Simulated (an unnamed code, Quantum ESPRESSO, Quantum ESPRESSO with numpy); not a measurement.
# Quantum ESPRESSO and the unnamed code on the carriers of LaN, part 3 of 5

How far can the band-edge numbers of LaN be trusted? Compute them twice, with different programs.

Quantum ESPRESSO 7.5 and the unnamed code; DFT LDA, scalar-relativistic, plane waves, GBRV ultrasoft pseudopotentials (the session's first sound run).

So far. Step 2 (Ground state, Quantum ESPRESSO): At this level the gap is 1.18 eV on the k-mesh of the self-consistent run, which can miss the band edges.

## Step 4: Effective masses, Quantum ESPRESSO

Central differences along 13 directions give the curvature at each extremum. Two step lengths are used, which the caption names.

Input file bands.in:

```
&control
  verbosity = 'high'
   calculation = 'bands'
   prefix = 'x'
   outdir = './tmp'
   pseudo_dir = './pseudo'
/
&system
  nbnd = 26
   ibrav = 0
   nat = 4
   ntyp = 2
   ecutwfc = 45.0
   ecutrho = 270.0
   occupations = 'fixed'
/
&electrons
  diago_full_acc = .true.
  diago_thr_init = 1.0d-9
   conv_thr = 1.0d-12
   mixing_beta = 0.7
   electron_maxstep = 100
/
ATOMIC_SPECIES
 La    138.9055  La.upf
 N      14.0070  N.upf
CELL_PARAMETERS angstrom
     4.359285143    0.000000000    0.000000000
     0.000000000    4.359285143    0.000000000
     0.000000000    0.000000000    3.550002378
ATOMIC_POSITIONS crystal
 La     0.500000000   0.000000000   0.284665399
 La     0.000000000   0.500000000   0.715334601
 N      0.500000000   0.500000000   0.000000000
 N      0.000000000   0.000000000   0.000000000
K_POINTS crystal
 159
   0.000000000  0.000000000  0.000000000 1
   0.005550414  0.000000000  0.000000000 1
   0.000000000  0.005550414  0.000000000 1
   0.000000000  0.000000000  0.004520003 1
   0.003924736  0.003924736  0.000000000 1
   0.003924736 -0.003924736  0.000000000 1
   0.003924736  0.000000000  0.003196125 1
   0.003924736  0.000000000 -0.003196125 1
      [... 151 more points cut here ...]
```

Run with:

```
OMP_NUM_THREADS=1 mpirun -n 4 pw.x -nk 4 -in bands.in > bands.out
```

Log:

```text
[banner, memory and clock lines left out]
Program PWSCF v.7.5

     Atomic positions and unit cell read from directory:
     ./tmp/x.save/

     Message from routine setup:
     using ibrav=0 with symmetry is DISCOURAGED, use correct ibrav instead

     G-vector sticks info

     bravais-lattice index     =            0
     lattice parameter (alat)  =       8.2379  a.u.
     unit-cell volume          =     455.2561 (a.u.)^3
     number of atoms/cell      =            4
     number of atomic types    =            2
     number of electrons       =        32.00
     number of Kohn-Sham states=           26
     kinetic-energy cutoff     =      45.0000  Ry
     charge density cutoff     =     270.0000  Ry
     Exchange-correlation= SLA  PZ   NOGX NOGC
                           (   1   1   0   0   0   0   0)

     celldm(1)=   8.237855  celldm(2)=   0.000000  celldm(3)=   0.000000
     celldm(4)=   0.000000  celldm(5)=   0.000000  celldm(6)=   0.000000

     crystal axes: (cart. coord. in units of alat)
               a(1) = (   1.000000   0.000000   0.000000 )
               a(2) = (   0.000000   1.000000   0.000000 )
               a(3) = (   0.000000   0.000000   0.814354 )

     reciprocal axes: (cart. coord. in units 2 pi/alat)
               b(1) = (  1.000000  0.000000  0.000000 )
               b(2) = (  0.000000  1.000000  0.000000 )
               b(3) = (  0.000000  0.000000  1.227967 )

     PseudoPot. # 1 for La read from file:
     ./pseudo/La.upf
     Pseudo is Ultrasoft + core correction, Zval = 11.0
     Using radial grid of  995 points,  8 beta functions with:
                l(1) =   0
                l(2) =   0
                l(3) =   1
                l(4) =   1
                l(5) =   2
                l(6) =   2
                l(7) =   3
                l(8) =   3
     Q(r) pseudized with  8 coefficients,  rinner =    1.700   1.700   1.700
                                                       1.700   1.700   1.700
                                                       1.700

     PseudoPot. # 2 for N  read from file:
     ./pseudo/N.upf
     Pseudo is Ultrasoft + core correction, Zval =  5.0
     Using radial grid of  729 points,  4 beta functions with:
                l(1) =   0
                l(2) =   0
                l(3) =   1
                l(4) =   1
     Q(r) pseudized with  8 coefficients,  rinner =    0.900   0.900   0.900

     atomic species   valence    mass     pseudopotential
     La               11.00   138.90550     La( 1.00)
     N                 5.00    14.00700     N ( 1.00)

     16 Sym. Ops., with inversion, found ( 8 have fractional translation)

   Cartesian axes

     site n.     atom                  positions (alat units)
         1        La     tau(   1) = (   0.5000000   0.0000000   0.2318185  )
         2        La     tau(   2) = (   0.0000000   0.5000000   0.5825358  )
         3        N      tau(   3) = (   0.5000000   0.5000000   0.0000000  )
         4        N      tau(   4) = (   0.0000000   0.0000000   0.0000000  )

   Crystallographic axes

     site n.     atom                  positions (cryst. coord.)
         1        La     tau(   1) = (  0.5000000  0.0000000  0.2846654  )
         2        La     tau(   2) = (  0.0000000  0.5000000  0.7153346  )
         3        N      tau(   3) = (  0.5000000  0.5000000  0.0000000  )
         4        N      tau(   4) = (  0.0000000  0.0000000  0.0000000  )

     number of k points=   159
                       cart. coord. in units 2pi/alat
        k(    1) = (   0.0000000   0.0000000   0.0000000), wk =   0.0125786
        k(    2) = (   0.0055504   0.0000000   0.0000000), wk =   0.0125786
        k(    3) = (   0.0000000   0.0055504   0.0000000), wk =   0.0125786
        k(    4) = (   0.0000000   0.0000000   0.0055504), wk =   0.0125786
        k(    5) = (   0.0039247   0.0039247   0.0000000), wk =   0.0125786
        k(    6) = (   0.0039247  -0.0039247   0.0000000), wk =   0.0125786
        [...]

                       cryst. coord.
        k(    1) = (   0.0000000   0.0000000   0.0000000), wk =   0.0125786
        k(    2) = (   0.0055504   0.0000000   0.0000000), wk =   0.0125786
        k(    3) = (   0.0000000   0.0055504   0.0000000), wk =   0.0125786
        k(    4) = (   0.0000000   0.0000000   0.0045200), wk =   0.0125786
        k(    5) = (   0.0039247   0.0039247   0.0000000), wk =   0.0125786
        k(    6) = (   0.0039247  -0.0039247   0.0000000), wk =   0.0125786
        [...]

     Dense  grid:    34155 G-vectors     FFT dimensions: (  48,  48,  36)

     Smooth grid:    18601 G-vectors     FFT dimensions: (  36,  36,  30)

     Check: negative core charge=   -0.000002

     The potential is recalculated from file :
     ./tmp/x.save/charge-density

     negative rho (up, down):  1.027E-01 0.000E+00
     Starting wfcs are   48 randomized atomic wfcs

     Band Structure Calculation
     Davidson diagonalization with overlap

     Computing kpt #:     1  of    40 on this pool

     Computing kpt #:     2  of    40 on this pool

     Computing kpt #:     3  of    40 on this pool

     Computing kpt #:     4  of    40 on this pool

     Computing kpt #:     5  of    40 on this pool

     Computing kpt #:     6  of    40 on this pool

     Computing kpt #:     7  of    40 on this pool

     Computing kpt #:     8  of    40 on this pool

     Computing kpt #:     9  of    40 on this pool

     Computing kpt #:    10  of    40 on this pool

     Computing kpt #:    11  of    40 on this pool

     Computing kpt #:    12  of    40 on this pool

     Computing kpt #:    13  of    40 on this pool

     Computing kpt #:    14  of    40 on this pool

     Computing kpt #:    15  of    40 on this pool

     Computing kpt #:    16  of    40 on this pool

[...]
Computing kpt #:    33  of    40 on this pool

     Computing kpt #:    34  of    40 on this pool

     Computing kpt #:    35  of    40 on this pool

     Computing kpt #:    36  of    40 on this pool

     Computing kpt #:    37  of    40 on this pool

     Computing kpt #:    38  of    40 on this pool

     Computing kpt #:    39  of    40 on this pool

     Computing kpt #:    40  of    40 on this pool

     ethr =  1.00E-09,  avg # of iterations = 52.0

     End of band structure calculation

          k = 0.0000 0.0000 0.0000 (  2303 PWs)   bands (ev):

   -18.1688 -17.5877  -2.5529  -2.5529  -2.0334  -0.9432  -0.9432  -0.7334
     1.0012   1.9224  10.1705  12.0534  12.0534  12.1285  13.0498  13.0498
    14.4836  15.5998  15.8353  16.3885  16.8034  16.8034  16.9837  17.1036
    17.1077  17.1077

          k = 0.0056 0.0000 0.0000 (  2303 PWs)   bands (ev):

   -18.1688 -17.5878  -2.5531  -2.5528  -2.0334  -0.9438  -0.9434  -0.7334
     1.0018   1.9231  10.1707  12.0532  12.0534  12.1281  13.0494  13.0495
    14.4842  15.6002  15.8355  16.3879  16.8035  16.8039  16.9802  17.1037
    17.1076  17.1109

          k = 0.0000 0.0056 0.0000 (  2303 PWs)   bands (ev):

   -18.1688 -17.5878  -2.5531  -2.5528  -2.0334  -0.9438  -0.9434  -0.7334
     1.0018   1.9231  10.1707  12.0532  12.0534  12.1281  13.0494  13.0495
    14.4842  15.6002  15.8355  16.3879  16.8035  16.8039  16.9802  17.1037
    17.1076  17.1109

          k = 0.0000 0.0000 0.0056 (  2303 PWs)   bands (ev):

   -18.1687 -17.5877  -2.5528  -2.5528  -2.0337  -0.9433  -0.9433  -0.7338
     1.0013   1.9227  10.1708  12.0529  12.0529  12.1277  13.0497  13.0497
    14.4837  15.6003  15.8359  16.3871  16.8036  16.8036  16.9854  17.1035
    17.1078  17.1078

     [... levels at further points cut ...]
          k = 0.2253 0.1612-0.0320 (  2323 PWs)   bands (ev):

   -18.0615 -17.6748  -3.1515  -2.4769  -2.0448  -1.5362  -0.9252  -0.8849
     2.0365   2.9003  10.6701  11.5169  11.6906  11.8315  11.9160  13.2764
    15.2705  15.6356  15.8836  16.2949  16.4918  16.8889  17.1463  17.1551
    17.2714  17.5400

     XML data file, pseudopotentials, collected wavefunctions
```

This step gave:

```yaml
gap: 1.165 eV
least_direct_gap_at_the_extrema: 1.434 eV
```

Principal masses from central differences at 0.008 and 0.03 1/Å; none where several bands meet, where no mass tensor could be fitted or where the gap at the point is too small for a parabola; 0.04 and 0.08 1/Å away from Γ, extrapolated to zero step, since the plane-wave count jumps with k. Band extrema:

| band | point | k1 | k2 | k3 | valleys in the zone | degeneracy | E - E_VBM (eV) | direct gap there (eV) | m1 (m_e) | m2 (m_e) | m3 (m_e) | DOS mass of one valley (m_e) | conductivity mass (m_e) | non-parabolicity (1/eV) |
| --- | --- | --- | --- | --- | --- | --- | --- | --- | --- | --- | --- | --- | --- | --- |
| conduction | Γ | 0 | 0 | 0 | 1 | 1 | 1.165 | 1.434 | 0.394 | 0.394 | 1.65 | 0.635 | 0.528 | - |
| conduction | Γ-M 0.69 | 0.3453 | 0.3453 | 0 | 4 | 1 | 1.716 | 2.053 | 0.484 | 0.526 | 1.22 | 0.677 | 0.626 | - |
| valence | Γ-M 0.39 | 0.1932 | 0.1932 | 0 | 4 | 1 | 0 | 1.927 | 0.465 | 0.984 | 1.09 | 0.793 | 0.734 | - |

Cartesian directions of the cell. Directional masses, by row:

| band | point | branch from the edge | offset from the edge (eV) | m along 100 (m_e) | m along 010 (m_e) | m along 001 (m_e) | m along 110 (m_e) | m along 101 (m_e) | m along 011 (m_e) | m along 111 (m_e) |
| --- | --- | --- | --- | --- | --- | --- | --- | --- | --- | --- |
| conduction | Γ | 1 | 0 | 0.394 | 0.394 | 1.64 | 0.394 | 0.637 | 0.637 | 0.527 |
| conduction | Γ-M 0.69 | 1 | 0 | 0.693 | 0.693 | 0.526 | 1.22 | 0.598 | 0.598 | 0.846 |
| valence | Γ-M 0.39 | 1 | 0 | 0.631 | 0.631 | 1.09 | 0.984 | 0.799 | 0.799 | 1.02 |

The refined gap is 1.165 eV, 11 meV under the value on the ground-state mesh, which misses an extremum. Spin–orbit coupling is left out, and with these heavy atoms it can move the edges and change the masses.

## Step 5: Transport from the interpolated bands, Quantum ESPRESSO

The bands are interpolated by star functions and summed on a fine mesh. With rigid bands and one relaxation time τ, the Seebeck coefficient is free of τ and the conductivities scale with it.

This step: DFT LDA, scalar-relativistic, plane waves, GBRV ultrasoft pseudopotentials (Quantum ESPRESSO with numpy post-processing).

Numbers from this step:

```yaml
hole_density_of_states_mass_at_300_k: 2 m_e, all valleys
electron_density_of_states_mass_at_300_k: 0.662 m_e, all valleys; rough where light
gap_used: 1.165 eV
```

Mean of the diagonal. The Seebeck coefficient by n-type doping:

| n-type doping (cm^-3) | 300 K (μV/K) | 600 K (μV/K) | 900 K (μV/K) |
| --- | --- | --- | --- |
| 1.0e17 | -638 | -729 | -316 |
| 1.0e18 | -440 | -531 | -573 |
| 3.0e18 | -347 | -437 | -493 |
| 1.0e19 | -247 | -335 | -392 |
| 3.0e19 | -163 | -244 | -300 |
| 1.0e20 | -88.1 | -154 | -205 |
| 3.0e20 | -45.4 | -89.3 | -134 |
| 1.0e21 | -25.6 | -61.1 | -96.4 |

Mean of the diagonal. Table of Seebeck coefficient by p-type doping:

| p-type doping (cm^-3) | 300 K (μV/K) | 600 K (μV/K) | 900 K (μV/K) |
| --- | --- | --- | --- |
| 1.0e17 | 810 | 893 | 354 |
| 1.0e18 | 612 | 695 | 725 |
| 3.0e18 | 517 | 600 | 650 |
| 1.0e19 | 414 | 497 | 548 |
| 3.0e19 | 321 | 403 | 454 |
| 1.0e20 | 222 | 300 | 352 |
| 3.0e20 | 138 | 210 | 260 |
| 1.0e21 | 65.8 | 122 | 167 |

The hot, lightly doped rows show conduction by both carriers. Its onset is set by the gap, which a semilocal level does not get right.

Settings: bands on 14×14×16 points, 2051 star functions (5 a point), sums on 77×77×96; no shift of the gap.

## Step 6: Deformation potentials, Quantum ESPRESSO

Levels of different cells share no zero. Differences between bands need none; single edges are taken against the potential at the nuclei.

Numbers from this step:

```yaml
modulus_for_uniform_scaling_voigt: 86.2 GPa
conduction_volume_potential: 4.768 eV, from the electrostatic potential at the nuclei
valence_volume_potential: 1.723 eV, from the electrostatic potential at the nuclei
longitudinal_constants: 122, 122, 95.2 GPa, along x, y and z of the run's Cartesian frame, ions relaxed
effective_acoustic_potentials: 6.44, 1.8 eV, electrons and holes, as the scattering model takes them: the volume part, with a shear part where a uniaxial potential or b and d were obtained; below cubic symmetry the r.m.s. over the strain directions that were run, each counted once
bulk_modulus: 67.2 GPa
volume_deformation_potential_of_the_gap: 3.046 eV, dE_gap/dlnV
pressure_coefficient_of_the_gap: -82.6 meV/GPa
```

Central differences at +-0.01; hydro per unit volume strain; mean over a degenerate set; potential at the nuclei: smooth potential under a Gaussian of 0.2 Å, mean over atoms; neither reference gives absolute potentials. Deformation, by row:

| strain | band | point | kx (Å⁻¹) | ky (Å⁻¹) | kz (Å⁻¹) | dE/d(strain), from the electrostatic potential at the nuclei (eV) | the same from the deepest semicore band (eV) | lowest branch less the mean (eV) | highest branch less the mean (eV) |
| --- | --- | --- | --- | --- | --- | --- | --- | --- | --- |
| hydro | conduction | Γ | 0 | 0 | 0 | 4.768 | - | - | - |
| hydro | conduction | Γ-M 0.69 | -0.498 | -0.498 | 0 | 1.365 | - | - | - |
| hydro | valence | Γ-M 0.39 | -0.278 | -0.278 | 0 | 1.723 | - | - | - |
| xx | conduction | Γ | 0 | 0 | 0 | 2.828 | - | - | - |
| xx | conduction | Γ-M 0.69 | -0.498 | -0.498 | 0 | 0.81 | - | - | - |
| xx | valence | Γ-M 0.39 | -0.278 | -0.278 | 0 | 2.54 | - | - | - |
| zz | conduction | Γ | 0 | 0 | 0 | 8.657 | - | - | - |
| zz | conduction | Γ-M 0.69 | -0.498 | -0.498 | 0 | 2.46 | - | - | - |
| zz | valence | Γ-M 0.39 | -0.278 | -0.278 | 0 | 0.058 | - | - | - |

One per cent more volume, by uniform scaling, moves the gap of 1.17 eV by +30 meV.

(Continued in part 4 of 5.)

[Launcher and loader lines and one remark on files are left out of these logs.]

[Logs are printed without paths, hosts, clocks, repeated set-up lines and the standing remarks that a program may print on its own settings, such as how far it seeks lower states.]

[Hosts, paths, dates, database ids (printed as entryN), source tags and the programs' standing remarks are cut or masked in the printed files.]
